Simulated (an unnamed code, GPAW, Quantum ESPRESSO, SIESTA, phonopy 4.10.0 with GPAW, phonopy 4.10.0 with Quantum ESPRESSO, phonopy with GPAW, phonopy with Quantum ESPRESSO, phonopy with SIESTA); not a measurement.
## Nb (Im-3m): bases and programs for finite displacements

How far do programs and bases agree on the phonons of Nb (Im-3m)?

Program: Quantum ESPRESSO 7.5. Level of theory: DFT LDA, plane waves, GBRV ultrasoft pseudopotentials (first level). Results are calculated unless marked as measured.

Report form: the programs' logs are mostly left out.

## Step 1: Set-up

The structure is cubic, space group Im-3m (No. 229). Conventional cell: a = 3.301 Å, b = 3.301 Å, c = 3.301 Å, α = 90.00°, β = 90.00°, γ = 90.00°. Nearest to Nb lie 8 Nb at 2.86 Å.

## Step 2: A probe with smearing

A cheap run with smearing and empty bands tells whether the crystal has a gap, which sets the smearing width and the k meshes later on.

This step: DFT LDA, scalar-relativistic, plane waves, PAW; PAW set soft_1 (unnamed code).

The input, input.yaml:

```yaml
crystal:
  lattice:
    - [-1.650605, 1.650605, 1.650605]
    - [1.650605, -1.650605, 1.650605]
    - [1.650605, 1.650605, -1.650605]
  atoms:
    - { symbol: Nb, position: [0.0, 0.0, 0.0] }
kpoints:
  mp_grid: { grid: [8, 8, 8] }
hamiltonian:
  xc: lda
  pseudopotentials: { kind: paw, paw: { folder: soft_1 }, xc_functional: pbe }
scf:
  occupations: { method: gaussian, width: 0.1 }
output:
  forces: true
  stress: true
  eigenvalues: true
```

Launch:

```sh
> dft run input.yaml --threads 4 --pin off --max-ram 9216MiB --backend cpu --events-out ev --progress --plain --runs-dir out
```

It took 0.3 s on 4 threads of AMD EPYC 9R14 (Zen 4), shared host; peak memory 0.31 GiB.

Numbers from this step:

* pressure: -8.030 GPa
* volume per atom: 17.99 Å³
* gap on the k-mesh: 0 eV

No gap opens on this mesh, so smearing is kept; the start stands at -8.0 GPa.

## Step 3: The level's own cell, Quantum ESPRESSO LDA

A level has its own equilibrium cell, which is sought here; levels that aren't relaxed below take the first one's cell. Plane waves with GBRV ultrasoft potentials: the basis doesn't move with the atoms and converges with the cutoff.

This step: DFT LDA, plane waves, GBRV ultrasoft pseudopotentials (Quantum ESPRESSO 7.5).

The input, relax.py:

```python
import os
import numpy as np
from ase.io import read, write
from ase.calculators.espresso import Espresso, EspressoProfile
from ase.constraints import FixSymmetry
from ase.optimize import BFGS
from ase.filters import FrechetCellFilter

def calculator(label):
    return Espresso(profile=EspressoProfile(command='mpirun -n 4 pw.x -nk 4', pseudo_dir=os.path.abspath('pseudo')), directory=label,
                    pseudopotentials={'Nb': 'Nb.upf'}, kpts=(18, 18, 18),
                    input_data=dict(ecutwfc=54.0, ecutrho=324.0, occupations='smearing', smearing='fd', degauss=0.00735, conv_thr=1e-10,
                                    mixing_beta=0.7, electron_maxstep=200, tprnfor=True, tstress=True))

atoms = read('POSCAR')
atoms.set_constraint(FixSymmetry(atoms, symprec=1e-3))
atoms.calc = calculator('relax')
opt = BFGS(FrechetCellFilter(atoms), trajectory='relax.traj')
if not opt.run(fmax=0.002, steps=80):
    raise RuntimeError('relaxation not converged')
print('cell', atoms.cell.cellpar().round(4), 'volume per atom', round(atoms.get_volume() / len(atoms), 4))
```

The input, POSCAR:

```
Nb
 1.0000000000000000
    -1.6506050000000001    1.6506050000000001    1.6506050000000001
     1.6506050000000001   -1.6506050000000001    1.6506050000000001
     1.6506050000000001    1.6506050000000001   -1.6506050000000001
 Nb 
   1
Direct
 -0.0000000000000000  0.0000000000000000  0.0000000000000000
```

Launch:

```sh
> python relax.py
```

Step by step:

```
step  energy less that of the first step (eV)  volume (Å³)
   1                                   0.0000        17.99
   2                                  -0.0223        17.27
   3                                  -0.0228        17.13
   4                                  -0.0228        17.13
```

```
conventional cell, symmetrised  before  after  change
                         a (Å)   3.301  3.248  -1.6 %
                         b (Å)   3.301  3.248  -1.6 %
                         c (Å)   3.301  3.248  -1.6 %
              volume (Å³/atom)   17.99  17.13  -4.8 %
```

Final coordinates:

```xyz
1
Lattice="-1.6240 1.6240 1.6240 1.6240 -1.6240 1.6240 1.6240 1.6240 -1.6240" Properties=species:S:1:pos:R:3 pbc="T T T"
Nb    0.0000    0.0000    0.0000
```

Worked out from the results:

```
volume per atom : 17.13 Å³
```

The cutoff is raised for this step, since the stress converges more slowly than the forces and a low one would shrink the cell.

## Step 4: Displaced cells, Quantum ESPRESSO LDA (own cell)

Moving one atom of a 2×2×2 supercell by 0.02 Å and reading all forces gives a row of force constants; symmetry keeps the number of cells small.

The input, forces.py:

```python
import os
import numpy as np
from ase.io import read, write
from ase.calculators.espresso import Espresso, EspressoProfile
from glob import glob

def calculator(label):
    return Espresso(profile=EspressoProfile(command='mpirun -n 4 pw.x -nk 4', pseudo_dir=os.path.abspath('pseudo')), directory=label,
                    pseudopotentials={'Nb': 'Nb.upf'}, kpts=(8, 8, 8),
                    input_data=dict(ecutwfc=40.0, ecutrho=240.0, occupations='smearing', smearing='fd', degauss=0.00735, conv_thr=1e-10,
                                    mixing_beta=0.7, electron_maxstep=200, tprnfor=True, tstress=False))

forces = []
for name in sorted(glob('POSCAR-*')):
    atoms = read(name, format='vasp')
    atoms.calc = calculator(name.replace('POSCAR', 'disp'))
    forces.append(atoms.get_forces())
    print(name, 'energy', round(atoms.get_potential_energy(), 6), 'eV  largest force', round(float(abs(forces[-1]).max()), 5), 'eV/A', flush=True)
np.save('forces.npy', np.array(forces))
```

The input, POSCAR:

```
Nb
 1.0000000000000000
    -1.6240362999999987    1.6240363000000000    1.6240363000000004
     1.6240363000000007   -1.6240362999999991    1.6240363000000015
     1.6240363000000007    1.6240363000000011   -1.6240362999999991
 Nb 
   1
Direct
  0.0000000000000000 -0.0000000000000000  0.0000000000000000
```

The input, displace.py:

```python
import phonopy
from phonopy.interface.calculator import read_crystal_structure, write_supercells_with_displacements

cell, info = read_crystal_structure('POSCAR', interface_mode='vasp')
ph = phonopy.Phonopy(cell, supercell_matrix=[2, 2, 2], primitive_matrix='P')
ph.generate_displacements(distance=0.02)
write_supercells_with_displacements('vasp', ph.supercell, ph.supercells_with_displacements)
ph.save('phonopy_disp.yaml')
print(len(ph.supercells_with_displacements), 'displaced supercells of', len(ph.supercell), 'atoms')
```

Launch:

```sh
> python displace.py
> python forces.py
```

The largest force component is 0.12 eV/Å. The forces are taken at 40 Ry, well under the cutoff of the relaxation, so they carry a larger basis error.

## Step 5: Force constants by phonopy, Quantum ESPRESSO LDA (own cell)

Forces over shifts give the constants, symmetry fills in the rest, and the drift of the forces is removed so that the acoustic modes vanish at Γ. Only wavevectors that fit the supercell are exact.

The input, phonons.py:

```python
import numpy as np
import phonopy

ph = phonopy.load('phonopy_disp.yaml', produce_fc=False, is_nac=False)
f = np.load('forces.npy')
ph.forces = f - f.mean(axis=1, keepdims=True)
ph.produce_force_constants()
ph.symmetrize_force_constants()
ph.run_mesh([2, 2, 2], is_gamma_center=True)
for q, w, x in zip(ph.mesh.qpoints, ph.mesh.weights, ph.mesh.frequencies):
    print('q', np.round(q, 4), 'weight', w, 'THz', np.round(x, 3))
ph.run_mesh([15, 15, 15], is_gamma_center=True)
ph.run_thermal_properties(temperatures=[100, 300], cutoff_frequency=0.05)
for t, F, S, C in zip(*ph.thermal_properties.thermal_properties):
    print(f'T {t:.0f} K  F {F:.3f} kJ/mol  S {S:.3f} J/K/mol  Cv {C:.3f} J/K/mol')
```

Launch:

```sh
> python phonons.py
```

Worked out from the results:

| Item | Value |
| --- | --- |
| share of modes beyond 3i cm⁻¹ on the dense interpolated mesh | 0 |
| lowest frequency on the path | 0 cm⁻¹ |
| lowest mode on the q mesh (acoustic ones at the zone centre apart) | 149.5 cm⁻¹ |

Frequencies (cm⁻¹) at each irreducible wavevector; negative means imaginary. Frequencies by wavevector:

```
q (fractions)  star  mode 1  mode 2  mode 3
        0 0 0     1       0       0       0
     -0.5 0 0     6   149.5   172.1   197.4
-0.5 -0.5 0.5     1   227.9   227.9   227.9
```

Phonopy, no LO-TO term. Phonon branches along the path, in cm⁻¹:

```
    point  branch 1  branch 2  branch 3
        Γ         0         0         0
  halfway       167       167       170
        H       228       228       228
  halfway       193       202       213
        N       150       172       197
  halfway       106       122       140
        Γ         0         0         0
  halfway       131       131       161
        P       180       180       180
  halfway       180       203       203
        H       228       228       228
jump to P       180       180       180
  halfway       160       176       194
        N       150       172       197
```

The lowest mode on the 2×2×2 mesh, acoustic ones at Γ apart, lies at 150 cm⁻¹.

## Step 6: Relaxing the cell, GPAW LDA

A level has its own equilibrium cell, which is sought here; levels that aren't relaxed below take the first one's cell. Plane waves don't move with the atoms and converge with the cutoff; the PAW setups add fixed atomic parts.

This step: DFT LDA, scalar-relativistic, plane waves, GPAW PAW setups (GPAW 26.7.0).

The input, relax.py:

```python
import os
import numpy as np
from ase.io import read, write
from gpaw import GPAW, PW, FermiDirac
from ase.constraints import FixSymmetry
from ase.optimize import BFGS
from ase.filters import FrechetCellFilter

def calculator(label):
    return GPAW(mode=PW(650), xc='LDA', kpts={'size': (18, 18, 18), 'gamma': True}, occupations=FermiDirac(0.1),
                convergence={'forces': 1e-4, 'density': 1e-7}, maxiter=200, txt=label + '.txt')

atoms = read('POSCAR')
atoms.set_constraint(FixSymmetry(atoms, symprec=1e-3))
atoms.calc = calculator('relax')
opt = BFGS(FrechetCellFilter(atoms), trajectory='relax.traj')
if not opt.run(fmax=0.002, steps=80):
    raise RuntimeError('relaxation not converged')
print('cell', atoms.cell.cellpar().round(4), 'volume per atom', round(atoms.get_volume() / len(atoms), 4))
```

POSCAR is that of step 4.

Launch:

```sh
> mpirun -n 4 gpaw python relax.py
```

Hardware: 4 MPI ranks.

The steps of the relaxation:

```
step  energy less that of the first step (eV)  volume (Å³)
   1                                   0.0000        17.13
   2                                  -0.0002        17.06
   3                                  -0.0002        17.05
```

```
conventional cell, symmetrised  before  after  change
                         a (Å)   3.248  3.242  -0.2 %
                         b (Å)   3.248  3.242  -0.2 %
                         c (Å)   3.248  3.242  -0.2 %
              volume (Å³/atom)   17.13  17.05  -0.5 %
```

Final coordinates:

```cif
data_structure
_symmetry_space_group_name_H-M 'P 1'
_symmetry_Int_Tables_number 1
_cell_length_a 2.8081
_cell_length_b 2.8081
_cell_length_c 2.8081
_cell_angle_alpha 109.471
_cell_angle_beta 109.471
_cell_angle_gamma 109.471
_cell_volume 17.05
loop_
_atom_site_label
_atom_site_type_symbol
_atom_site_fract_x
_atom_site_fract_y
_atom_site_fract_z
_atom_site_occupancy
Nb1 Nb 0.00000 0.00000 0.00000 1
```

Numbers from this step:

```
volume per atom : 17.05 Å³
```

Its volume is 0.5 % below that of the first level. The cutoff is raised for this step, since the stress converges more slowly than the forces and a low one would shrink the cell.

## Step 7: Forces on displaced supercells, GPAW LDA (own cell)

The input, forces.py:

```python
import os
import numpy as np
from ase.io import read, write
from gpaw import GPAW, PW, FermiDirac
from glob import glob
from ase.parallel import parprint, world

def calculator(label):
    return GPAW(mode=PW(600), xc='LDA', kpts={'size': (8, 8, 8), 'gamma': True}, occupations=FermiDirac(0.1),
                convergence={'forces': 1e-4, 'density': 1e-7}, maxiter=200, txt=label + '.txt')

forces = []
for name in sorted(glob('POSCAR-*')):
    atoms = read(name, format='vasp')
    atoms.calc = calculator(name.replace('POSCAR', 'disp'))
    forces.append(atoms.get_forces())
    parprint(name, 'energy', round(atoms.get_potential_energy(), 6), 'eV  largest force', round(float(abs(forces[-1]).max()), 5), 'eV/A', flush=True)
if world.rank == 0:
    np.save('forces.npy', np.array(forces))
```

The input, POSCAR:

```
Nb
 1.0000000000000000
    -1.6212339000000007    1.6212338999999996    1.6212338999999993
     1.6212338999999991   -1.6212339000000007    1.6212338999999987
     1.6212338999999991    1.6212338999999991   -1.6212339000000002
 Nb 
   1
Direct
 -0.0000000000000000  0.0000000000000000  0.0000000000000000
```

displace.py is that of step 4.

Launch:

```sh
> python displace.py
> mpirun -n 4 gpaw python forces.py
```

Worked out from the results:

```yaml
net_force_left_over_by_displaced_cell: 0 eV/Å
```

The largest force component is 0.11 eV/Å.

## Step 8: From forces to phonons, GPAW LDA (own cell)

phonons.py is that of step 5.

Launch:

```sh
> python phonons.py
```

Frequencies (cm⁻¹) at each irreducible wavevector; negative means imaginary. Frequencies by wavevector:

```
q (fractions)  star  mode 1  mode 2  mode 3
        0 0 0     1       0       0       0
     -0.5 0 0     6   149.5   171.3   194.8
-0.5 -0.5 0.5     1     226     226     226
```

Phonopy, no LO-TO term. The phonon branches at the labelled points (cm⁻¹):

```
    point  branch 1  branch 2  branch 3
        Γ         0         0         0
  halfway       166       166       168
        H       226       226       226
  halfway       192       200       211
        N       150       171       195
  halfway       106       121       138
        Γ         0         0         0
  halfway       130       130       159
        P       179       179       179
  halfway       180       201       201
        H       226       226       226
jump to P       179       179       179
  halfway       160       175       191
        N       150       171       195
```

The highest mode goes from 227.9 cm⁻¹ in the first level to 226.0 cm⁻¹, in a cell 0.5 % smaller.

## Step 9: The two compared: Quantum ESPRESSO LDA GBRV ultrasoft 40 (own cell) and GPAW LDA 600 (own cell)

Modes are matched by rank at each shared wavevector, so modes of unlike symmetry can be paired where their order differs.

Worked out from the results:

```
root-mean-square difference             : 1.72 cm⁻¹
largest difference                      : 2.67 cm⁻¹
root-mean-square difference on the path : 1.4 cm⁻¹
largest difference on the path          : 2.7 cm⁻¹
```

Mode numbers are those of the first run; the acoustic modes at Γ are left out. Frequencies side by side, by row:

```
q (reciprocal lattice)  mode  Quantum ESPRESSO LDA GBRV ultrasoft 40 (own cell) (cm⁻¹)  GPAW LDA 600 (own cell) (cm⁻¹)
              -0.5 0 0     1                                                     149.5                           149.5
              -0.5 0 0     2                                                     172.1                           171.3
              -0.5 0 0     3                                                     197.4                           194.8
         -0.5 -0.5 0.5     1                                                     227.9                             226
         -0.5 -0.5 0.5     2                                                     227.9                             226
         -0.5 -0.5 0.5     3                                                     227.9                             226
```

Lines: Quantum ESPRESSO LDA GBRV ultrasoft 40 (own cell). The phonon branches at the labelled points (cm⁻¹):

(Unchanged from step 5.)

The same for GPAW LDA 600 (own cell):

```
point  branch 1  branch 2  branch 3
    Γ         0         0         0
    H       226       226       226
    N       150       171       195
    Γ         0         0         0
    P       179       179       179
    H       226       226       226
    P       179       179       179
    N       150       171       195
```

Differences on the mesh leave out the acoustic modes at Γ and count each listed wavevector once.

The largest difference on the solved modes is 2.7 cm⁻¹, 1.2 % of the first level's highest frequency.

## Step 10: The level's own cell, SIESTA LDA DZP

A level has its own equilibrium cell, which is sought here; levels that aren't relaxed below take the first one's cell. Strictly confined atomic orbitals (DZP) keep the basis small; forces then carry an error of the basis and a ripple from the real-space grid.

This step: DFT LDA, numerical atomic orbitals (DZP), PseudoDojo norm-conserving pseudopotentials converted to PSML (SIESTA 5.4.2).

The input, relax.py:

```python
import os
import numpy as np
from ase.io import read, write
from ase.units import Rydberg
from ase.calculators.siesta import Siesta
from ase.calculators.siesta.parameters import Species
from ase.constraints import FixSymmetry
from ase.optimize import BFGS
from ase.filters import FrechetCellFilter

def calculator(label):
    return Siesta(label='siesta', directory=label, command='mpirun -n 4 siesta < PREFIX.fdf > PREFIX.out', xc='PW92', basis_set='DZP',
                  energy_shift=0.005 * Rydberg, mesh_cutoff=800 * Rydberg, spin='non-polarized', pseudo_path=os.path.abspath('pseudo'), symlink_pseudos=True,
                  species=[Species(symbol=e, basis_set='DZP', pseudopotential=e + '.psml') for e in ['Nb']],
                  fdf_arguments={'kgrid.MonkhorstPack': ['18 0 0 0.0', '0 18 0 0.0', '0 0 18 0.0'], 'SCF.DM.Tolerance': 1e-6, 'MaxSCFIterations': 200, 'SCF.MustConverge': True,
                                 'ElectronicTemperature': '0.1 eV', 'SCF.Mixer.Weight': 0.2, 'SCF.Mixer.History': 8, 'Diag.ParallelOverK': True,
                                 'Grid.CellSampling': ['0.5 0.5 0.0', '0.5 0.0 0.5', '0.0 0.5 0.5']})

atoms = read('POSCAR')
atoms.set_constraint(FixSymmetry(atoms, symprec=1e-3))
atoms.calc = calculator('relax')
opt = BFGS(FrechetCellFilter(atoms), trajectory='relax.traj')
if not opt.run(fmax=0.002, steps=80):
    raise RuntimeError('relaxation not converged')
print('cell', atoms.cell.cellpar().round(4), 'volume per atom', round(atoms.get_volume() / len(atoms), 4))
```

The input, POSCAR:

```
Nb
 1.0000000000000000
    -1.6240362999999987    1.6240363000000000    1.6240363000000004
     1.6240363000000007   -1.6240362999999991    1.6240363000000015
     1.6240363000000007    1.6240363000000011   -1.6240362999999991
 Nb 
   1
Direct
  0.0000000000000000 -0.0000000000000000  0.0000000000000000
```

Launch:

```sh
> python relax.py
```

Relaxation path:

```
step  energy less that of the first step (eV)  volume (Å³)
   1                                   0.0000        17.13
   2                                  -0.0002        17.20
   3                                  -0.0002        17.21
```

```
conventional cell, symmetrised  before  after  change
                         a (Å)   3.248  3.253  +0.1 %
                         b (Å)   3.248  3.253  +0.1 %
                         c (Å)   3.248  3.253  +0.1 %
              volume (Å³/atom)   17.13  17.21  +0.4 %
```

Final coordinates:

```
Nb
1.0
    -1.62631    1.62631    1.62631
     1.62631   -1.62631    1.62631
     1.62631    1.62631   -1.62631
Nb
1
Direct
  0.00000 0.00000 0.00000
```

Numbers from this step:

```
volume per atom : 17.21 Å³
```

Its volume is 0.4 % above that of the first level.

## Step 11: Displaced cells, SIESTA LDA DZP (own cell)

The input, forces.py:

```python
import os
import numpy as np
from ase.io import read, write
from ase.units import Rydberg
from ase.calculators.siesta import Siesta
from ase.calculators.siesta.parameters import Species
from glob import glob

def calculator(label):
    return Siesta(label='siesta', directory=label, command='mpirun -n 4 siesta < PREFIX.fdf > PREFIX.out', xc='PW92', basis_set='DZP',
                  energy_shift=0.005 * Rydberg, mesh_cutoff=800 * Rydberg, spin='non-polarized', pseudo_path=os.path.abspath('pseudo'), symlink_pseudos=True,
                  species=[Species(symbol=e, basis_set='DZP', pseudopotential=e + '.psml') for e in ['Nb']],
                  fdf_arguments={'kgrid.MonkhorstPack': ['8 0 0 0.0', '0 8 0 0.0', '0 0 8 0.0'], 'SCF.DM.Tolerance': 1e-6, 'MaxSCFIterations': 200, 'SCF.MustConverge': True,
                                 'ElectronicTemperature': '0.1 eV', 'SCF.Mixer.Weight': 0.2, 'SCF.Mixer.History': 8, 'Diag.ParallelOverK': True,
                                 'Grid.CellSampling': ['0.5 0.5 0.0', '0.5 0.0 0.5', '0.0 0.5 0.5']})

forces = []
for name in sorted(glob('POSCAR-*')):
    atoms = read(name, format='vasp')
    atoms.calc = calculator(name.replace('POSCAR', 'disp'))
    forces.append(atoms.get_forces())
    print(name, 'energy', round(atoms.get_potential_energy(), 6), 'eV  largest force', round(float(abs(forces[-1]).max()), 5), 'eV/A', flush=True)
np.save('forces.npy', np.array(forces))
```

The input, POSCAR:

```
Nb
 1.0000000000000000
    -1.6263109000000013    1.6263108999999991    1.6263108999999984
     1.6263108999999987   -1.6263109000000011    1.6263108999999980
     1.6263108999999987    1.6263108999999987   -1.6263109000000007
 Nb 
   1
Direct
 -0.0000000000000000  0.0000000000000000  0.0000000000000000
```

displace.py is that of step 7.

Launch:

```sh
> python displace.py
> python forces.py
```

Numbers from this step:

```yaml
net_force_left_over_by_displaced_cell: 4.20e-4 eV/Å
```

The largest force component is 0.13 eV/Å.

(Continued in part 2 of 2.)

[Host names and launcher messages were left out of these logs when they were recorded.]

[Logs are printed without paths, hosts, clocks, repeated set-up lines and the standing remarks that a program may print on its own settings, such as how far it seeks lower states.]

[Hosts, paths, dates, database ids (printed as entryN), source tags and the programs' standing remarks are cut or masked in the printed files.]
